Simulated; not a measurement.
# O_i (void) (−2) in a 72-atom cell of MgF2 (P4_2/mnm), part 2 of 2

How does the lattice of MgF2 (P4_2/mnm) respond to O_i (void) at charge −2, and which states lie at the filling edge? The model is a cell of 72 host atoms with 1 O put in.

Plane-wave PAW DFT, PBEsol; relaxation and single points of a defect supercell at fixed charge in a uniform background.

So far: The starting structure; Relaxing the atoms, PBEsol.

### Step 3. Single point on the relaxed structure

Level of this step: plane-wave PAW DFT, PBEsol; single point of a charged defect supercell on the structure relaxed with PBEsol; PAW set soft_1.

The relaxed structure is kept and the sampling changed to a 2×2×2 shifted mesh. This run also reports how far each state near the gap is spread.

The sampling is now a 2×2×2 shifted mesh.

The input, qm2.point/input.yaml:

```yaml
crystal:
  checkpoint: "../qm2.relax.run"
  host: checkpoint
total_charge: -2
basis:
  ecutwfc: 420
  xc_grid: 2
hamiltonian:
  xc: pbesol
  pseudopotentials: { kind: paw, paw: { folder: soft_1 }, xc_functional: pbe }
kpoints:
  mp_grid: { grid: [2, 2, 2], shift: [0.5, 0.5, 0.5] }
scf:
  occupations: { method: fermi_dirac, width: 0.01 }
  max_iter: 60
output:
  forces: true
  eigenvalues: true
  charged_corrections:
    epsilon: [2.03, 2.03, 2.06]
    static_epsilon: [5.73, 5.73, 4.84]
    defect_position: [0.0, 0.25, 0.25]
  eigenstates: { localisation: true }
  populations: true
checkpoint:
  read: "../qm2.relax.run"
  write: "../qm2.point.run"
  compress: false
  write_wavefunctions: false
  write_every: 100000
```

Started as:

```bash
$ dft run input.yaml --threads 4 --pin off --max-ram 7536MiB --backend cpu --events-out ev --progress --plain --runs-dir out
```

Numbers of over 12 decimals in the logs are rounded to 6 here.

Log:

```text
[...]
crystal.checkpoint: the structure is that of <dir>, a `relax` run, at its step 8: its result, under pbesol at a charge of -2 e; 73 atoms read, 0 with a starting moment; crystal.structure_sha256 for this input is
[...]
Crystal: 73 atoms, lattice volume = 791.292 Å³
Basis set: ecut = 420 eV, 15483 PW (Γ), exchange–correlation on 128×128×128 points (8 copies of the dense FFT grid, shifted against one another)
Bands: 365, of which v1, the nominal top of the filled ones, is band 292 counted from 1 (291 counted from 0)
Symmetry: 1 space group operations
[...]
k-points: 4 of 8 (time reversal used)
[...]
Stability of the state it starts from, as read at its close in the unpolarized treatment: not read negative (Ritz values of 1 − χ₀K, real part plus size of imaginary part, from 1.1 to 1.2, by its mixing steps under no symmetry)
[...]
iter 1 solved again at ethr=3.56e-8 eV; its pass at ethr=3.10e-3 eV (dr2=2.08e-4 eV) is discarded
[...]
SCF iter   3: F=-84974.496067 eV  HF=-84974.496067 eV  |F-HF|=3.77e-8  |Δ(HF+E_count)|=   4.30e-7  Δρ=3.66e-6  dr2=6.39e-8  ethr=1.71e-11  ⟨swp⟩=7.8  Hψ=5851  notcnv=0
SCF 1 converged in 3 iterations: F = -84974.496067 eV  dr2 = 6.39e-8
[...]
SCF converged after 3 iterations
Free energy (F): -84974.496067 eV
[...]
Internal energy: -84974.496067 eV  (E = F + TS)
E sigma→0 (E₀):  -84974.496067 eV
Fermi energy:    7.678264 eV
[...]
--- Forces (eV/Å), atoms counted from 1 ---
  atom   1  Mg     0.00055822     0.00088337     0.00022406
  atom   2  Mg     0.00191051     0.00132292     0.00128256
  [... 2 atoms left out ...]
  atom   5  F     -0.00225497    -0.00115942     0.00062984
  atom   6  F     -0.00138504    -0.00092063    -0.00073543
  [... 1 atom left out ...]
  atom   8  Mg     0.00147970     0.00049666     0.00215762
  [... 2 atoms left out ...]
  atom  11  F      0.00016314     0.00088541    -0.00095645
  [... 14 atoms left out ...]
  atom  26  Mg    -0.00119325    -0.00098975     0.00147780
  [... 10 atoms left out ...]
  atom  37  Mg    -0.00044303    -0.00187375    -0.00046368
  [... 2 atoms left out ...]
  atom  40  F      0.00146740     0.00061925    -0.00029770
  [... 4 atoms left out ...]
  atom  45  F      0.00141171    -0.00121972     0.00000130
  [... 27 atoms left out ...]
  atom  73  O     -0.00089652     0.00053322    -0.00053866
  max |Σ_I F_I| component: 7.11e-5 eV/Å
[...]
F Makov-Payne    = n/a  (the rows are of the electrons' constant alone; dft place-levels tells what screens the charge)
[...]
--- Band table (eV) ---
[...]
[... further k-points left out ...]
--- Löwdin populations: 73 sites ---
  site symbol       q [e]
     0     Mg      8.3849
     1     Mg      8.3552
  [... 2 atoms left out ...]
     4      F      7.7767
     5      F      7.7720
  [... 1 atom left out ...]
     7     Mg      8.3848
  [... 2 atoms left out ...]
    10      F      7.7720
  [... 14 atoms left out ...]
    25     Mg      8.3849
  [... 10 atoms left out ...]
    36     Mg      8.3849
  [... 2 atoms left out ...]
    39      F      7.7720
  [... 4 atoms left out ...]
    44      F      7.7720
  [... 27 atoms left out ...]
    72      O      7.3990
  spilling = 0.004622 (of n_electrons = 584.000000)
```

The job ended after 72 s (4 threads of Arm Neoverse V1, shared host; peak memory 4.7 GiB; 4.8 min of CPU time).

Under PBEsol at a 2×2×2 shifted mesh the largest force component on this structure is 0.00 eV/Å.

From eigenstates.tsv, first k-point; energies on the run's zero. The participation number counts the atoms that a state is spread over, of 73; bands count from 0.

```
spin  band  energy (eV)  occupation  participation  largest share on  share
both   286        2.353        2.00            7.9                F3   0.20
both   287        2.362        2.00           14.8               F30   0.15
both   288        2.400        2.00           15.1               F64   0.12
both   289        4.992        2.00            2.0               O73   0.70
both   290        4.993        2.00            2.0               O73   0.70
both   291        5.543        2.00            1.6               O73   0.80
both   292        9.814        0.00           70.4               F33   0.02
both   293       11.014        0.00           58.9               F72   0.04
both   294       11.098        0.00           59.8               F70   0.03
both   295       11.153        0.00           66.7               F65   0.02
both   296       12.064        0.00           66.4               F51   0.03
```

Under PBEsol at the first k-point of a 2×2×2 shifted mesh, the highest filled state is spread over 2 of 73 atoms, and the lowest empty one, 4.27 eV above it, is spread over 70 of 73 atoms.

Valence electrons by atom (Löwdin), nearest atoms first, with the excess over far atoms of the same element, which can also hold differences between inequivalent host sites (the log counts sites from 0):

```
atom  distance from the centre (Å)  electrons  excess
 O73                          0.00      7.399       -
 Mg1                          2.05      8.385   0.035
 Mg8                          2.05      8.385   0.035
Mg37                          2.05      8.385   0.035
Mg26                          2.05      8.385   0.035
  F6                          2.48      7.772  -0.007
 F11                          2.48      7.772  -0.007
 F40                          2.48      7.772  -0.007
```

From the caveats of place-levels on the PBEsol run of this state at a 2×2×2 shifted mesh, each cut to its opening words:

- charge −2: how wide its charge is, is not read beside other atoms or cores, and a band state would take no correction
- charge −2: its alignment with the host at atomic sites is doubtful: the mean over the far sites moves by -0.1077 eV from their farther parts to their nearer, more than [...]
- charge −2: its displacements don't fall off away from the defect: farther atoms stand 0.082 Å off the host's places

### Step 4. Results

```
charge                                                                 : −2
total moment                                                           : none, the run has no spin polarisation
energy gained in the first finished relaxation of this state as set up : 12.76 eV, from the start as set up
largest displacement from the places given at the start                : 0.64 Å
neighbours of O73                                                      : Mg 2.05, Mg 2.05, Mg 2.05, Mg 2.05, F 2.48, F 2.48, F 2.48, F 2.48 Å
correction by place-levels, image charge and alignment (PBEsol)        : 1.16 eV
highest filled state at the first k-point                              : spread over 2 of 73 atoms
lowest empty state at the first k-point                                : 4.27 eV above it, spread over 70 of 73 atoms
```

In words: At charge −2 the cell relaxes by 12.76 eV from its start (a figure that depends in part on that start) in its first finished relaxation; after the last one (PBEsol) atoms stand up to 0.64 Å from the places given at the start; at the first k-point the highest filled state is spread over 2 of 73 atoms and the lowest empty one lies 4.27 eV above it. place-levels (PBEsol) holds charge −2 at 0 μB, and puts (−1/−2) at 4.64 eV above the valence top, with a gap of 6.89 eV. The energy fell by 12.763 eV from the randomly displaced start; against the sites as typed, F6 ends farthest off, by 0.64 Å, once the mean shift is taken out. Keep in mind: PBEsol makes the gap too small and tends to spread out bound carriers.

[Logs are printed without paths, hosts, clocks, repeated set-up lines and the standing remarks that a program may print on its own settings, such as how far it seeks lower states.]

[Hosts, paths, dates, database ids (printed as entryN), source tags and the programs' standing remarks are cut or masked in the printed files.]

[A defect's name tells the site on which it was built; relaxed atoms can leave that site.]

[For some hosts the program warned that the k-mesh of the response run may be too coarse for force constants and the static dielectric constant; such warnings are not shown here.]
